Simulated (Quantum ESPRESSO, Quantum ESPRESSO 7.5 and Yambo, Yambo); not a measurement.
# Quasiparticle gap of MoSe2 (2H monolayer) in Yambo

Aim: the G0W0 gap of MoSe2 (2H monolayer) on PBE, step by step.

Program: Quantum ESPRESSO 7.5 and Yambo 5.3.0. Level of theory: PBE and many-body steps on it, plane waves. Results are calculated unless marked as measured.

**The experiments to reproduce.**

- Gap 1.65 eV: optical gap, neutral exciton X0 emission from PL; photoluminescence; 5 K; monolayer (exfoliated monolayer on hBN, from CVT crystal) on hBN (“Charge Density Wave Activated Excitons in TiSe2-MoSe2 Heterostructures”, 2021, arxiv:2110.15897).

- Gap 2.15 ± 0.06 eV: direct quasiparticle gap, K-K; scanning tunneling spectroscopy; 77 K; monolayer (MBE-grown single layer on graphite) on HOPG graphite (“Probing critical point energies of transition metal dichalcogenides: surprising indirect gap of single layer SL-WSe2”, 2014, arxiv:1412.8487).

- Gap 2.06 eV: single-particle (transport) gap; ionic liquid gated transistor threshold voltages; monolayer (exfoliated monolayer on SiO2/Si under ionic liquid) (“Semiconducting van der Waals Interfaces as Artificial Semiconductors”, 2018, arxiv:1807.08282).

- Gap 2.25 ± 0.05 eV: electronic gap from STS (direct at K); may be an upper bound; STS dI/dV band-edge fitting; monolayer on HOPG (“Molecular-beam epitaxy of monolayer and bilayer WSe2: A scanning tunneling microscopy/spectroscopy study and deduction of exciton binding energy”, 2015, arxiv:1506.04460).

- Gap 1.481 eV: optical gap, A exciton emission peak from PL; photoluminescence, 532 nm excitation; monolayer (as-grown CVD monolayer film from Na2MoO4-Na2SeO3) on SiO2/Si (“Mixed-Salt Enhanced Chemical Vapor Deposition of Two-Dimensional Transition Metal Dichalcogenides”, 2021, arxiv:2108.11599).

This is a selection; 31 further reports are not listed.

Report form: the programs' logs are mostly left out.

## 1. Starting point

The cell holds 3 atoms: 1 Mo and 2 Se. Its edges and angles: a = 3.321 Å, b = 3.321 Å, c = 16.000 Å, α = 90.0°, β = 90.0°, γ = 120.0°. Vacuum lies along c.

The structure was relaxed with PBE. The runs that relaxed it are not among those shown.

## 2. Ground state

This step: Quantum ESPRESSO 7.5; DFT, PBE, plane waves, norm-conserving pseudopotentials.

The ground-state density comes first.

pw.in

```
&control
  calculation = 'scf'
  prefix = 'x'
  outdir = 'o'
  pseudo_dir = 'pseudo'
/
&system
  ibrav = 0
  nat = 3
  ntyp = 2
  ecutwfc = 104.0
  nbnd = 36
  force_symmorphic = .true.
/
&electrons
  conv_thr = 1e-10
  electron_maxstep = 80
  mixing_beta = 0.5
/
ATOMIC_SPECIES
  Mo 95.95 Mo.upf
  Se 78.971 Se.upf
CELL_PARAMETERS angstrom
  3.3211704779 0.0000000000 0.0000000000
  -1.6605852390 2.8762180041 0.0000000000
  0.0000000000 0.0000000000 16.0000000000
ATOMIC_POSITIONS crystal
  Mo 0.3333333333 0.6666666667 0.5000000000
  Se 0.6666666667 0.3333333333 0.6043208379
  Se 0.6666666667 0.3333333333 0.3956791621
K_POINTS automatic
  12 12 1 0 0 0
```

Run with:

```bash
$ OMP_NUM_THREADS=1 mpirun -n 8 pw.x -nk 8 -in pw.in > pw.out
```

The job ended after 39 s (8 MPI ranks of Arm Neoverse V2, shared host; peak memory 1.5 GiB; 5.2 min of CPU time).

This step gave:

```yaml
total_energy: -20323.6033 eV
gap: 1.446 eV
k_of_the_valence_top: 0.3333, 0.3333, 0
k_of_the_conduction_bottom: 0.3333, 0.3333, 0
least_direct_gap: 1.446 eV
```

The gap is direct, at (0.333, 0.333, 0.000).

## 3. Bands along the symmetry lines

The cheap functional maps the bands first; the places of the edges decide which points the dearer methods must see.

pw.in

```
&control
  calculation = 'bands'
  prefix = 'x'
  outdir = 'o'
  pseudo_dir = 'pseudo'
/
&system
  ibrav = 0
  nat = 3
  ntyp = 2
  ecutwfc = 104.0
  nbnd = 37
  force_symmorphic = .true.
/
&electrons
  conv_thr = 1e-9
  electron_maxstep = 80
  diago_full_acc = .true.
  diago_thr_init = 5e-6
/
ATOMIC_SPECIES
  Mo 95.95 Mo.upf
  Se 78.971 Se.upf
CELL_PARAMETERS angstrom
  3.3211704779 0.0000000000 0.0000000000
  -1.6605852390 2.8762180041 0.0000000000
  0.0000000000 0.0000000000 16.0000000000
ATOMIC_POSITIONS crystal
  Mo 0.3333333333 0.6666666667 0.5000000000
  Se 0.6666666667 0.3333333333 0.6043208379
  Se 0.6666666667 0.3333333333 0.3956791621
K_POINTS crystal
  25
  0.00000000 0.00000000 0.00000000 1
  0.06250000 0.00000000 0.00000000 1
  0.12500000 0.00000000 0.00000000 1
  0.18750000 0.00000000 0.00000000 1
  0.25000000 0.00000000 0.00000000 1
  0.31250000 0.00000000 0.00000000 1
  0.37500000 0.00000000 0.00000000 1
  0.43750000 0.00000000 0.00000000 1
  0.50000000 0.00000000 0.00000000 1
  0.47916667 0.04166667 0.00000000 1
  0.45833333 0.08333333 0.00000000 1
  0.43750000 0.12500000 0.00000000 1
  0.41666666 0.16666666 0.00000000 1
  0.39583333 0.20833333 0.00000000 1
  0.37500000 0.25000000 0.00000000 1
  0.35416666 0.29166666 0.00000000 1
  0.33333333 0.33333333 0.00000000 1
  0.29166666 0.29166666 0.00000000 1
  0.25000000 0.25000000 0.00000000 1
  0.20833333 0.20833333 0.00000000 1
  0.16666666 0.16666666 0.00000000 1
  0.12500000 0.12500000 0.00000000 1
  0.08333333 0.08333333 0.00000000 1
  0.04166667 0.04166667 0.00000000 1
  0.00000000 0.00000000 0.00000000 1
```

Elapsed: 11 s, on 8 MPI ranks; peak memory 1.2 GiB.

Numbers from this step:

| Property | Result |
| --- | --- |
| gap | 1.446 eV |
| k of the valence top | 0.3333, 0.3333, 0 |
| k of the conduction bottom | 0.3333, 0.3333, 0 |
| least direct gap | 1.446 eV |

The gap is 1.446 eV, as in the run before at this level.

The electronic bands at the labelled points (eV, zero at the top of the highest filled band):

```csv
point,band 28,band 29,band 30,band 31,band 32,band 33,band 34,band 35
Γ,-1.82,-1.16,-1.16,-0.25,2.82,2.82,3.05,3.05
halfway,-2.08,-1.41,-1.34,-0.78,1.82,2.22,2.51,3.60
M,-2.74,-1.87,-0.69,-0.68,1.86,2.28,3.51,3.99
halfway,-2.95,-2.27,-1.89,-0.25,1.80,2.55,3.05,3.94
K,-3.39,-2.91,-2.11,0.00,1.45,2.58,3.04,4.32
halfway,-2.89,-1.71,-1.01,-0.72,1.62,2.17,2.28,3.82
Γ,-1.82,-1.16,-1.16,-0.25,2.82,2.82,3.05,3.05
```

## 4. Empty states on the mesh, 9×9×1 mesh, 234 bands

The sums over transitions need many empty states on a uniform mesh; this step solves for them.

pw.in

```
&control
  calculation = 'nscf'
  prefix = 'x'
  outdir = 'o'
  pseudo_dir = 'pseudo'
/
&system
  ibrav = 0
  nat = 3
  ntyp = 2
  ecutwfc = 104.0
  nbnd = 234
  force_symmorphic = .true.
/
&electrons
  conv_thr = 1e-9
  electron_maxstep = 80
  diago_full_acc = .true.
  diago_thr_init = 5e-6
/
ATOMIC_SPECIES
  Mo 95.95 Mo.upf
  Se 78.971 Se.upf
CELL_PARAMETERS angstrom
  3.3211704779 0.0000000000 0.0000000000
  -1.6605852390 2.8762180041 0.0000000000
  0.0000000000 0.0000000000 16.0000000000
ATOMIC_POSITIONS crystal
  Mo 0.3333333333 0.6666666667 0.5000000000
  Se 0.6666666667 0.3333333333 0.6043208379
  Se 0.6666666667 0.3333333333 0.3956791621
K_POINTS automatic
  9 9 1 0 0 0
```

Run with:

```bash
$ OMP_NUM_THREADS=1 mpirun -n 8 pw.x -nk 4 -in pw.in > pw.out
```

Run time: 72 s. Hardware: 8 MPI ranks; peak memory 1.9 GiB.

Numbers from this step:

| Property | Result |
| --- | --- |
| gap | 1.446 eV |
| k of the valence top | 0.3333, 0.3333, 0 |
| k of the conduction bottom | 0.3333, 0.3333, 0 |
| least direct gap | 1.446 eV |
| k points computed | 12 |
| lowest point of the top converged band, above the valence top | 67.2262 eV |

On this mesh the gap is 1.446 eV.

## 5. Conversion and set-up

This step: Yambo 5.3.0; conversion and set-up on PBE, plane waves, norm-conserving pseudopotentials.

The states are converted to the many-body program's format and the q mesh is built.

Run with:

```bash
$ (cd o/x.save; p2y > p2y.log; mv SAVE ../..); yambo > setup.log
```

## 6. Screening and self-energy, 9×9×1 mesh, 125 bands, screening to 108.8 eV

G0W0 replaces the xc potential by the self-energy, built once from these orbitals. Only a window of levels is corrected, while the sums run over the empty bands that the input names.

This step: G0W0 on PBE, plane waves, norm-conserving pseudopotentials.

gw2.in

```
HF_and_locXC
gw0
dyson
ppa
em1d
rim_cut
rim_w
RandQpts= 3000000
RandGvec= 100 RL
CUTGeo= "slab z"
RandGvecW= 9 RL
EXXRLvcs= 104 Ry
VXCRLvcs= 416 Ry
Chimod= "HARTREE"
% BndsRnXp
 1 | 125 |
%
NGsBlkXp= 8 Ry
% LongDrXp
 1 | 1 | 0 |
%
% GbndRnge
 1 | 125 |
%
DysSolver= "n"
ExtendOut
PPAPntXp= 27.21138 eV
% QPkrange
 12 | 12 | 30 | 33 |
 1 | 1 | 30 | 33 |
%
```

Run with:

```bash
$ OMP_NUM_THREADS=1 mpirun -n 8 yambo -F gw2.in -J gw2 -C gw2 > gw2.log
```

Numbers from this step:

```
G0W0 gap on the points computed              : 2.276 eV
starting gap on the mesh                     : 1.446 eV
k of the valence top                         : 0.3333, 0.3333, 0
k of the conduction bottom                   : 0.3333, 0.3333, 0
least direct G0W0 gap on the computed points : 2.276 eV
Z at the valence top                         : 0.7445
Z at the conduction bottom                   : 0.7390
```

The gap on the mesh goes from 1.45 eV to 2.28 eV, a correction of +0.83 eV.

Limits: finite bands, cutoff and mesh; no spin-orbit coupling. v1 is the top filled band, c1 the lowest empty one. Levels before and after the correction, in eV, zero at the valence-band top of each column:

```csv
,conduction bottom,valence top
Kohn-Sham,1.45,0.00
G0W0,2.28,0.00
```

```csv
,level,energy (eV)
Kohn-Sham,(0.333 0.333 0) v2,-2.108
Kohn-Sham,(0.333 0.333 0) v1,0.000
Kohn-Sham,(0.333 0.333 0) c1,1.446
Kohn-Sham,(0.333 0.333 0) c2,2.582
G0W0,(0.333 0.333 0) v2,-2.523
G0W0,(0.333 0.333 0) v1,0.000
G0W0,(0.333 0.333 0) c1,2.276
G0W0,(0.333 0.333 0) c2,3.340
```

## 7. Where the time went

Times are wall times on the hardware named with each run, good to a factor of about two.

```csv
step,time,memory (GiB)
ground state,39 s,1.5
bands along the symmetry lines,11 s,1.2
empty states on the mesh,72 s,1.9
```

## 8. Outcome

```
PBE gap              : 1.45 eV, direct
G0W0 gap on the mesh : 2.28 eV
GW settings          : 9×9×1 mesh, 125 bands, screening to 108.8 eV, Godby-Needs plasmon pole
known limits         : not at the basis limit; no spin-orbit coupling
```

**Reading.** G0W0 moves the gap on the mesh from 1.45 eV to 2.28 eV (+0.83 eV), with Z of 0.74 and 0.74 at the edges. Only 2 of the mesh's irreducible points were corrected, so a valley elsewhere could overtake. The dearest step here is «screening and self-energy». Against experiment, by G0W0@PBE: the direct gap of 2.28 eV lies +0.63 eV from the measured 1.65 eV (exciton, 5 K, on hBN, 2021); the direct gap of 2.28 eV lies +0.13 eV from the measured 2.15 ± 0.06 eV (electronic, 77 K, on HOPG graphite, 2014); the gap of 2.28 eV lies +0.22 eV from the measured 2.06 eV (transport, 2018); the direct gap of 2.28 eV lies +0.03 eV from the measured 2.25 ± 0.05 eV (electronic, on HOPG, upper bound, 2015); the direct gap of 2.28 eV lies +0.80 eV from the measured 1.481 eV (exciton, on SiO2/Si, 2021). An exciton line or allowed optical edge lies below the quasiparticle gap by the binding energy; a forbidden edge can push the onset above it. The computed sheet is free-standing; a substrate or cover screens it further and lowers both gap and binding, while the exciton line moves little. The calculation has static nuclei and no excitons; a measured gap holds zero-point and thermal motion, which mostly lowers it. Bands and cutoff are finite, so the gap is not at the basis limit. The miss can reach some tenths of an eV and take either sign; the mesh is an error of its own. In the G0W0 run levels were corrected at 2 k points alone, so a gap called «on the mesh» is the least over those, and an edge elsewhere would be missed. The many-body steps are scalar-relativistic: spin-orbit coupling is not in them.

[Paths, hosts, dates, memory and timing lines, banners, echoed tables and standing remarks are left out of the program output.]

[Logs are printed without paths, hosts, clocks, repeated set-up lines and the standing remarks that a program may print on its own settings, such as how far it seeks lower states.]

[Runs of the session that timed out or met a known fault of the program may be left out.]

[Hosts, paths, dates, database ids (printed as entryN), source tags and the programs' standing remarks are cut or masked in the printed files.]
